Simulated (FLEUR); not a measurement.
# How the functional moves the magnetism of EuO, part 3 of 4

How far do the magnetic results of EuO hang on the functional?

FLEUR MaX-R8.1; several functionals, all with U = 6.7 eV, J = 0.7 eV on Eu f; all-electron FLAPW, Dirac cores, scalar-relativistic bands.

So far, largest spin moment in the muffin-tin sphere (μB): step 2 (rung 1 (LDA (VWN)), start ferro +, LDA LAPW, FLEUR) 6.94; step 4 (rung 2 (PBE), start ferro +, PBE LAPW, FLEUR) 6.95; step 5 (rung 2 (PBE), start antiferro q=(0,1/2,1/2) +-, PBE LAPW, FLEUR) 6.92; step 6 (rung 3 (PBEsol), start ferro +, PBEsol LAPW, FLEUR) 6.95; step 7 (rung 3 (PBEsol), start antiferro q=(0,1/2,1/2) +-, PBEsol LAPW, FLEUR) 6.92.

## Step 8: Set 4 (revPBE), start ferro +

Level of this step: revPBE with U = 6.7 eV, J = 0.7 eV on Eu f; all-electron FLAPW, Dirac cores, scalar-relativistic bands (FLEUR).

The k list default-1 (kpts.xml, not shown) is a Γ-centred 8×8×8 mesh.

The input, inp.xml:

```
<?xml version="1.0" encoding="UTF-8" standalone="no"?>
<fleurInput fleurInputVersion="0.39">
   <comment>
      EuO
   </comment>
   <calculationSetup>
      <cutoffs Kmax="3.6" Gmax="10.8" GmaxXC="10.8" numbands="0"/>
      <scfLoop itmax="130" minDistance="0.0001" maxIterBroyd="15" imix="Anderson" alpha="0.05" precondParam="0.0" spinf="2.0" sdNocoIR="T"/>
      <coreElectrons ctail="T" frcor="F" kcrel="0" coretail_lmax="0"/>
      <xcFunctional name="rpbe" relativisticCorrections="F"/>
      <magnetism jspins="2"/>
      <soc l_soc="F" theta="0.0" phi="0.0" spav="F"/>
      <expertModes spex="0" secvar="F"/>
      <geometryOptimization l_f="F" forcealpha="1.0" forcemix="BFGS" epsdisp="0.00001" epsforce="0.00001"/>
      <ldaU l_linMix="F" mixParam="0.05" spinf="1.0"/>
   </calculationSetup>
   <cell>
      <bzIntegration valenceElectrons="23.0" mode="hist" fermiSmearingEnergy="0.00110248">
         <kPointListSelection listName="default-1"/>
         <xi:include xmlns:xi="http://www.w3.org/2001/XInclude" href="kpts.xml"> </xi:include>
      </bzIntegration>
      <xi:include xmlns:xi="http://www.w3.org/2001/XInclude" href="sym.xml"> </xi:include>
      <bulkLattice scale="1.0">
         <bravaisMatrix>
            <row-1>    0.0000000000000000     4.8602811061649698     4.8602811061649698</row-1>
            <row-2>    4.8602811061649698     0.0000000000000000     4.8602811061649698</row-2>
            <row-3>    4.8602811061649698     4.8602811061649698     0.0000000000000000</row-3>
         </bravaisMatrix>
      </bulkLattice>
   </cell>
   <atomSpecies>
      <species name="Europium (7.000" element="Eu" atomicNumber="63">
         <mtSphere radius="2.8" gridPoints="925" logIncrement="0.014"/>
         <atomicCutoffs lmax="10" lnonsphr="8"/>
         <electronConfig flipSpins="F">
            <coreConfig>(1s1/2) (2s1/2) (2p1/2) (2p3/2) (3s1/2) (3p1/2) (3p3/2) (4s1/2) (3d3/2) (3d5/2) (4p1/2) (4p3/2) (4d3/2) (4d5/2)</coreConfig>
            <valenceConfig>(5s1/2) (5p1/2) (5p3/2) (6s1/2) (4f5/2) (4f7/2)</valenceConfig>
            <stateOccupation state="(4f5/2)" spinUp="3.0" spinDown="0.0"/>
            <stateOccupation state="(4f7/2)" spinUp="4.0" spinDown="0.0"/>
         </electronConfig>
         <energyParameters s="6" p="6" d="5" f="4"/>
         <ldaU l="3" U="6.7" J="0.7" l_amf="F"/>
         <lo type="SCLO" l="0" n="5" eDeriv="0"/>
         <lo type="SCLO" l="1" n="5" eDeriv="0"/>
      </species>
      <species name="Oxygen (O)" element="O" atomicNumber="8">
         <mtSphere radius="1.71" gridPoints="565" logIncrement="0.019"/>
         <atomicCutoffs lmax="6" lnonsphr="4"/>
         <electronConfig flipSpins="F">
            <coreConfig>(1s1/2)</coreConfig>
            <valenceConfig>(2s1/2) (2p1/2) (2p3/2)</valenceConfig>
            <stateOccupation state="(2p1/2)" spinUp="0.666667" spinDown="0.666667"/>
            <stateOccupation state="(2p3/2)" spinUp="1.333333" spinDown="1.333333"/>
         </electronConfig>
         <energyParameters s="2" p="2" d="3" f="4"/>
      </species>
   </atomSpecies>
   <atomGroups>
      <atomGroup species="Europium (7.000">
         <relPos label="                   1">.0000000000 .0000000000 .0000000000</relPos>
         <force calculate="T" relaxXYZ="TTT"/>
      </atomGroup>
      <atomGroup species="Oxygen (O)">
         <relPos label="                   2">1.000/2.000 1.000/2.000 1.000/2.000</relPos>
         <force calculate="T" relaxXYZ="TTT"/>
      </atomGroup>
   </atomGroups>
   <output dos="F" band="F" slice="F">
      <bandDOS minEnergy="-.5*Htr" maxEnergy="0.5*Htr" sigma="0.015" storeEVData="T"/>
      <plotting iplot="0" polar="F">
         <plot TwoD="T" vec1="  1.0  0.0  0.0" vec2="  0.0  1.0  0.0" vec3="  0.0  0.0  1.0" zero="  0.0  0.0  0.0" file="plot"/>
      </plotting>
      <moessbauerParams electricFieldGradient="F" isomerShift="F" coreHyperfine="F" valenceHyperfine="F"/>
   </output>
</fleurInput>
```

The input, crystal.txt:

```
EuO
&input film=F cartesian=F /
0.00000000000  2.57195000000  2.57195000000
2.57195000000  0.00000000000  2.57195000000
2.57195000000  2.57195000000  0.00000000000
1.8897261246
1.0 1.0 1.0

2
63 0.00000000000  0.00000000000  0.00000000000 : 7.000
8 0.50000000000  0.50000000000  0.50000000000

&kpt div1=8 div2=8 div3=8 gamma=T /
```

Started as:

```console
$ OMP_NUM_THREADS=1 inpgen -f crystal.txt > inpgen.log  # inp.xml is then edited as shown
$ OMP_NUM_THREADS=1 mpirun -n 2 fleur_MPI > fleur.log
```

Log:

```text
[banner, memory and clock lines left out]
Welcome to FLEUR        (www.flapw.de)
      MaX-Release 8.1          (www.max-centre.eu)

 ========== k-point set info ==========
 Selected k-point list: default-1
 k-point list type: mesh
 0 x 0 x 0
 Number of k points: 30

 [... set-up left out ...]
 no density matrix found ... skipping LDA+U
 Reset of history
 Iteration:     1   Distance:      52.21444783 me/bohr^3
 Iteration:     2   Distance:      15.99858906 me/bohr^3
 Iteration:     3   Distance:      13.44409545 me/bohr^3
 Iteration:     4   Distance:      20.79754240 me/bohr^3
[...]
[... left out ...]
            <freeEnergy value="-10928.1728333563"/>
            <extrapolationTo0K value="-10928.1728332785"/>
         </totalEnergy>
         [... left out ...]
         <ldaUDensityMatrixConvergence>
            <distance spin="1" distance="0.000002"/>
            <distance spin="2" distance="0.000000"/>
         </ldaUDensityMatrixConvergence>
         <densityConvergence units="me/bohr^3">
            <chargeDensity spin="1" distance="0.0000640385"/>
            <chargeDensity spin="2" distance="0.0000472476"/>
            <overallChargeDensity distance="0.0000640790"/>
            <spinDensity distance="0.0000925225"/>
         </densityConvergence>
      </iteration>
```

The job ended after 16 s (2 MPI ranks of Intel Xeon Platinum 8488C (Sapphire Rapids), shared host; peak memory 0.16 GiB).

Read from the output:

| Property | Result |
| --- | --- |
| free energy | -297370.7319 eV |
| program's band gap on this mesh (in a metal only a level spacing) | 0.3854 eV |
| magnetization | 7 μB |
| final state | ferromagnetic, with opposed induced moments |
| largest moment | 6.956 μB |

The largest moment moves by +0.01 μB from set 3, at 0.86 times its CPU time.

## Step 9: Set 4 (revPBE), start antiferro q=(0,1/2,1/2) +-

The k list default-1 (kpts.xml, not shown) is a Γ-centred 8×4×8 mesh.

inp.xml: that of step 8 with these lines changed.

```diff
@@ -17,3 +17,3 @@
    <cell>
-      <bzIntegration valenceElectrons="23.0" mode="hist" fermiSmearingEnergy="0.00110248">
+      <bzIntegration valenceElectrons="46.0" mode="hist" fermiSmearingEnergy="0.00110248">
          <kPointListSelection listName="default-1"/>
@@ -25,4 +25,4 @@
             <row-1>    0.0000000000000000     4.8602811061649698     4.8602811061649698</row-1>
-            <row-2>    4.8602811061649698     0.0000000000000000     4.8602811061649698</row-2>
-            <row-3>    4.8602811061649698     4.8602811061649698     0.0000000000000000</row-3>
+            <row-2>    9.7205622123299396     0.0000000000000000     9.7205622123299396</row-2>
+            <row-3>    9.7205622123299396     4.8602811061649698     4.8602811061649698</row-3>
          </bravaisMatrix>
@@ -39,2 +39,16 @@
             <stateOccupation state="(4f7/2)" spinUp="4.0" spinDown="0.0"/>
+         </electronConfig>
+         <energyParameters s="6" p="6" d="5" f="4"/>
+         <ldaU l="3" U="6.7" J="0.7" l_amf="F"/>
+         <lo type="SCLO" l="0" n="5" eDeriv="0"/>
+         <lo type="SCLO" l="1" n="5" eDeriv="0"/>
+      </species>
+      <species name="Europium (-7.000" element="Eu" atomicNumber="63">
+         <mtSphere radius="2.8" gridPoints="925" logIncrement="0.014"/>
+         <atomicCutoffs lmax="10" lnonsphr="8"/>
+         <electronConfig flipSpins="F">
+            <coreConfig>(1s1/2) (2s1/2) (2p1/2) (2p3/2) (3s1/2) (3p1/2) (3p3/2) (4s1/2) (3d3/2) (3d5/2) (4p1/2) (4p3/2) (4d3/2) (4d5/2)</coreConfig>
+            <valenceConfig>(5s1/2) (5p1/2) (5p3/2) (6s1/2) (4f5/2) (4f7/2)</valenceConfig>
+            <stateOccupation state="(4f5/2)" spinUp="0.0" spinDown="3.0"/>
+            <stateOccupation state="(4f7/2)" spinUp="0.0" spinDown="4.0"/>
          </electronConfig>
@@ -62,4 +76,12 @@
       </atomGroup>
+      <atomGroup species="Europium (-7.000">
+         <relPos label="                   2">.0000000000 1.000/2.000 .0000000000</relPos>
+         <force calculate="T" relaxXYZ="TTT"/>
+      </atomGroup>
       <atomGroup species="Oxygen (O)">
-         <relPos label="                   2">1.000/2.000 1.000/2.000 1.000/2.000</relPos>
+         <relPos label="                   3">1.000/2.000 .0000000000 1.000/2.000</relPos>
+         <force calculate="T" relaxXYZ="TTT"/>
+      </atomGroup>
+      <atomGroup species="Oxygen (O)">
+         <relPos label="                   4">1.000/2.000 1.000/2.000 1.000/2.000</relPos>
          <force calculate="T" relaxXYZ="TTT"/>
```

The input, crystal.txt:

```
EuO
&input film=F cartesian=F /
0.00000000000  2.57195000000  2.57195000000
5.14390000000  0.00000000000  5.14390000000
5.14390000000  2.57195000000  2.57195000000
1.8897261246
1.0 1.0 1.0

4
63 0.00000000000  0.00000000000  0.00000000000 : 7.000
63 0.00000000000  0.50000000000  0.00000000000 : -7.000
8 0.50000000000  0.00000000000  0.50000000000
8 0.50000000000  0.50000000000  0.50000000000

&kpt div1=8 div2=4 div3=8 gamma=T /
```

Log:

```text
[banner, memory and clock lines left out]
Welcome to FLEUR        (www.flapw.de)
      MaX-Release 8.1          (www.max-centre.eu)

 ========== k-point set info ==========
 Selected k-point list: default-1
 k-point list type: mesh
 8 x 4 x 8
 Number of k points: 78

 [... set-up left out ...]
 no density matrix found ... skipping LDA+U
 Reset of history
 Iteration:     1   Distance:      54.35927474 me/bohr^3
 Iteration:     2   Distance:      18.69843648 me/bohr^3
 Iteration:     3   Distance:      14.40473525 me/bohr^3
 Iteration:     4   Distance:      11.54541229 me/bohr^3
[...]
[... left out ...]
            <freeEnergy value="-21856.3440177531"/>
            <extrapolationTo0K value="-21856.3440177531"/>
         </totalEnergy>
         [... left out ...]
         <ldaUDensityMatrixConvergence>
            <distance spin="1" distance="0.000000"/>
            <distance spin="2" distance="0.000000"/>
         </ldaUDensityMatrixConvergence>
         <densityConvergence units="me/bohr^3">
            <chargeDensity spin="1" distance="0.0000142523"/>
            <chargeDensity spin="2" distance="0.0000142521"/>
            <overallChargeDensity distance="0.0000170438"/>
            <spinDensity distance="0.0000228475"/>
         </densityConvergence>
      </iteration>
```

Elapsed: 2.2 min, on 2 MPI ranks; peak memory 0.3 GiB; 4.4 min of CPU time.

Read from the output:

| Quantity | Value |
| --- | --- |
| free energy | -594741.4190 eV |
| program's band gap on this mesh (in a metal only a level spacing) | 0.8623 eV |
| magnetization | 0 μB |
| final state | antiferromagnetic |
| largest moment | 6.928 μB |

This start lies +22.4 meV a seeded atom from the first, a change of -2.2 meV since set 3; its largest moment is 6.93 μB.

## Step 10: Set 5 (Wu-Cohen GGA), start ferro +

The k list default-1 (kpts.xml, not shown) is a Γ-centred 8×8×8 mesh.

inp.xml: that of step 9 with these lines changed.

```diff
@@ -9,3 +9,3 @@
       <coreElectrons ctail="T" frcor="F" kcrel="0" coretail_lmax="0"/>
-      <xcFunctional name="rpbe" relativisticCorrections="F"/>
+      <xcFunctional name="wc" relativisticCorrections="F"/>
       <magnetism jspins="2"/>
@@ -17,3 +17,3 @@
    <cell>
-      <bzIntegration valenceElectrons="46.0" mode="hist" fermiSmearingEnergy="0.00110248">
+      <bzIntegration valenceElectrons="23.0" mode="hist" fermiSmearingEnergy="0.00110248">
          <kPointListSelection listName="default-1"/>
@@ -25,4 +25,4 @@
             <row-1>    0.0000000000000000     4.8602811061649698     4.8602811061649698</row-1>
-            <row-2>    9.7205622123299396     0.0000000000000000     9.7205622123299396</row-2>
-            <row-3>    9.7205622123299396     4.8602811061649698     4.8602811061649698</row-3>
+            <row-2>    4.8602811061649698     0.0000000000000000     4.8602811061649698</row-2>
+            <row-3>    4.8602811061649698     4.8602811061649698     0.0000000000000000</row-3>
          </bravaisMatrix>
@@ -39,16 +39,2 @@
             <stateOccupation state="(4f7/2)" spinUp="4.0" spinDown="0.0"/>
-         </electronConfig>
-         <energyParameters s="6" p="6" d="5" f="4"/>
-         <ldaU l="3" U="6.7" J="0.7" l_amf="F"/>
-         <lo type="SCLO" l="0" n="5" eDeriv="0"/>
-         <lo type="SCLO" l="1" n="5" eDeriv="0"/>
-      </species>
-      <species name="Europium (-7.000" element="Eu" atomicNumber="63">
-         <mtSphere radius="2.8" gridPoints="925" logIncrement="0.014"/>
-         <atomicCutoffs lmax="10" lnonsphr="8"/>
-         <electronConfig flipSpins="F">
-            <coreConfig>(1s1/2) (2s1/2) (2p1/2) (2p3/2) (3s1/2) (3p1/2) (3p3/2) (4s1/2) (3d3/2) (3d5/2) (4p1/2) (4p3/2) (4d3/2) (4d5/2)</coreConfig>
-            <valenceConfig>(5s1/2) (5p1/2) (5p3/2) (6s1/2) (4f5/2) (4f7/2)</valenceConfig>
-            <stateOccupation state="(4f5/2)" spinUp="0.0" spinDown="3.0"/>
-            <stateOccupation state="(4f7/2)" spinUp="0.0" spinDown="4.0"/>
          </electronConfig>
@@ -76,12 +62,4 @@
       </atomGroup>
-      <atomGroup species="Europium (-7.000">
-         <relPos label="                   2">.0000000000 1.000/2.000 .0000000000</relPos>
-         <force calculate="T" relaxXYZ="TTT"/>
-      </atomGroup>
       <atomGroup species="Oxygen (O)">
-         <relPos label="                   3">1.000/2.000 .0000000000 1.000/2.000</relPos>
-         <force calculate="T" relaxXYZ="TTT"/>
-      </atomGroup>
-      <atomGroup species="Oxygen (O)">
-         <relPos label="                   4">1.000/2.000 1.000/2.000 1.000/2.000</relPos>
+         <relPos label="                   2">1.000/2.000 1.000/2.000 1.000/2.000</relPos>
          <force calculate="T" relaxXYZ="TTT"/>
```

The input, crystal.txt:

```
EuO
&input film=F cartesian=F /
0.00000000000  2.57195000000  2.57195000000
2.57195000000  0.00000000000  2.57195000000
2.57195000000  2.57195000000  0.00000000000
1.8897261246
1.0 1.0 1.0

2
63 0.00000000000  0.00000000000  0.00000000000 : 7.000
8 0.50000000000  0.50000000000  0.50000000000

&kpt div1=8 div2=8 div3=8 gamma=T /
```

Log:

```text
[banner, memory and clock lines left out]
Welcome to FLEUR        (www.flapw.de)
      MaX-Release 8.1          (www.max-centre.eu)

 ========== k-point set info ==========
 Selected k-point list: default-1
 k-point list type: mesh
 0 x 0 x 0
 Number of k points: 30

 [... set-up left out ...]
 no density matrix found ... skipping LDA+U
 Reset of history
 Iteration:     1   Distance:      54.28633499 me/bohr^3
 Iteration:     2   Distance:      14.98139632 me/bohr^3
 Iteration:     3   Distance:      12.57047380 me/bohr^3
 Iteration:     4   Distance:      21.49432013 me/bohr^3
[...]
[... left out ...]
            <freeEnergy value="-10926.7939733745"/>
            <extrapolationTo0K value="-10926.7939717579"/>
         </totalEnergy>
         [... left out ...]
         <ldaUDensityMatrixConvergence>
            <distance spin="1" distance="0.000002"/>
            <distance spin="2" distance="0.000000"/>
         </ldaUDensityMatrixConvergence>
         <densityConvergence units="me/bohr^3">
            <chargeDensity spin="1" distance="0.0000526610"/>
            <chargeDensity spin="2" distance="0.0000560255"/>
            <overallChargeDensity distance="0.0000481408"/>
            <spinDensity distance="0.0000975015"/>
         </densityConvergence>
      </iteration>
```

Wall time 19 s (2 MPI ranks); peak memory 0.16 GiB.

Numbers from this step:

| Item | Value |
| --- | --- |
| free energy | -297333.2112 eV |
| program's band gap on this mesh (in a metal only a level spacing) | 0.1753 eV |
| magnetization | 7 μB |
| final state | ferromagnetic, with opposed induced moments |
| largest moment | 6.947 μB |

The largest moment moves by -0.01 μB from set 4, at 1.2 times its CPU time.

## Step 11: Set 5 (Wu-Cohen GGA), start antiferro q=(0,1/2,1/2) +-

The k list default-1 (kpts.xml, not shown) is a Γ-centred 8×4×8 mesh.

inp.xml: that of step 10 with these lines changed.

```diff
@@ -17,3 +17,3 @@
    <cell>
-      <bzIntegration valenceElectrons="23.0" mode="hist" fermiSmearingEnergy="0.00110248">
+      <bzIntegration valenceElectrons="46.0" mode="hist" fermiSmearingEnergy="0.00110248">
          <kPointListSelection listName="default-1"/>
@@ -25,4 +25,4 @@
             <row-1>    0.0000000000000000     4.8602811061649698     4.8602811061649698</row-1>
-            <row-2>    4.8602811061649698     0.0000000000000000     4.8602811061649698</row-2>
-            <row-3>    4.8602811061649698     4.8602811061649698     0.0000000000000000</row-3>
+            <row-2>    9.7205622123299396     0.0000000000000000     9.7205622123299396</row-2>
+            <row-3>    9.7205622123299396     4.8602811061649698     4.8602811061649698</row-3>
          </bravaisMatrix>
@@ -39,2 +39,16 @@
             <stateOccupation state="(4f7/2)" spinUp="4.0" spinDown="0.0"/>
+         </electronConfig>
+         <energyParameters s="6" p="6" d="5" f="4"/>
+         <ldaU l="3" U="6.7" J="0.7" l_amf="F"/>
+         <lo type="SCLO" l="0" n="5" eDeriv="0"/>
+         <lo type="SCLO" l="1" n="5" eDeriv="0"/>
+      </species>
+      <species name="Europium (-7.000" element="Eu" atomicNumber="63">
+         <mtSphere radius="2.8" gridPoints="925" logIncrement="0.014"/>
+         <atomicCutoffs lmax="10" lnonsphr="8"/>
+         <electronConfig flipSpins="F">
+            <coreConfig>(1s1/2) (2s1/2) (2p1/2) (2p3/2) (3s1/2) (3p1/2) (3p3/2) (4s1/2) (3d3/2) (3d5/2) (4p1/2) (4p3/2) (4d3/2) (4d5/2)</coreConfig>
+            <valenceConfig>(5s1/2) (5p1/2) (5p3/2) (6s1/2) (4f5/2) (4f7/2)</valenceConfig>
+            <stateOccupation state="(4f5/2)" spinUp="0.0" spinDown="3.0"/>
+            <stateOccupation state="(4f7/2)" spinUp="0.0" spinDown="4.0"/>
          </electronConfig>
@@ -62,4 +76,12 @@
       </atomGroup>
+      <atomGroup species="Europium (-7.000">
+         <relPos label="                   2">.0000000000 1.000/2.000 .0000000000</relPos>
+         <force calculate="T" relaxXYZ="TTT"/>
+      </atomGroup>
       <atomGroup species="Oxygen (O)">
-         <relPos label="                   2">1.000/2.000 1.000/2.000 1.000/2.000</relPos>
+         <relPos label="                   3">1.000/2.000 .0000000000 1.000/2.000</relPos>
+         <force calculate="T" relaxXYZ="TTT"/>
+      </atomGroup>
+      <atomGroup species="Oxygen (O)">
+         <relPos label="                   4">1.000/2.000 1.000/2.000 1.000/2.000</relPos>
          <force calculate="T" relaxXYZ="TTT"/>
```

The input, crystal.txt:

```
EuO
&input film=F cartesian=F /
0.00000000000  2.57195000000  2.57195000000
5.14390000000  0.00000000000  5.14390000000
5.14390000000  2.57195000000  2.57195000000
1.8897261246
1.0 1.0 1.0

4
63 0.00000000000  0.00000000000  0.00000000000 : 7.000
63 0.00000000000  0.50000000000  0.00000000000 : -7.000
8 0.50000000000  0.00000000000  0.50000000000
8 0.50000000000  0.50000000000  0.50000000000

&kpt div1=8 div2=4 div3=8 gamma=T /
```

Log:

```text
[banner, memory and clock lines left out]
Welcome to FLEUR        (www.flapw.de)
      MaX-Release 8.1          (www.max-centre.eu)

 ========== k-point set info ==========
 Selected k-point list: default-1
 k-point list type: mesh
 8 x 4 x 8
 Number of k points: 78

 [... set-up left out ...]
 no density matrix found ... skipping LDA+U
 Reset of history
 Iteration:     1   Distance:      56.85757854 me/bohr^3
 Iteration:     2   Distance:      20.39279499 me/bohr^3
 Iteration:     3   Distance:      14.65120256 me/bohr^3
 Iteration:     4   Distance:      11.52512638 me/bohr^3
[...]
[... left out ...]
            <freeEnergy value="-21853.5862480551"/>
            <extrapolationTo0K value="-21853.5862480551"/>
         </totalEnergy>
         [... left out ...]
         <ldaUDensityMatrixConvergence>
            <distance spin="1" distance="0.000001"/>
            <distance spin="2" distance="0.000001"/>
         </ldaUDensityMatrixConvergence>
         <densityConvergence units="me/bohr^3">
            <chargeDensity spin="1" distance="0.0000481273"/>
            <chargeDensity spin="2" distance="0.0000481276"/>
            <overallChargeDensity distance="0.0000334719"/>
            <spinDensity distance="0.0000902476"/>
         </densityConvergence>
      </iteration>
```

Wall time 2.1 min (2 MPI ranks); peak memory 0.28 GiB.

Numbers from this step:

| Item | Value |
| --- | --- |
| free energy | -594666.3763 eV |
| program's band gap on this mesh (in a metal only a level spacing) | 0.6141 eV |
| magnetization | 0 μB |
| final state | antiferromagnetic |
| largest moment | 6.916 μB |

This start lies +23.1 meV a seeded atom from the first, a change of +0.7 meV since set 4; its largest moment is 6.92 μB.

(Continued in part 4 of 4.)

[Logs and program files are shortened in this print: banners, set-up blocks, solver, clock and traceback lines can be left out without a mark of their own.]

[Logs are printed without paths, hosts, clocks, repeated set-up lines and the standing remarks that a program may print on its own settings, such as how far it seeks lower states.]

[Hosts, paths, dates, database ids (printed as entryN), source tags and the programs' standing remarks are cut or masked in the printed files.]

[Where a cell is said to come from a database of computed structures, the database is the Materials Project.]
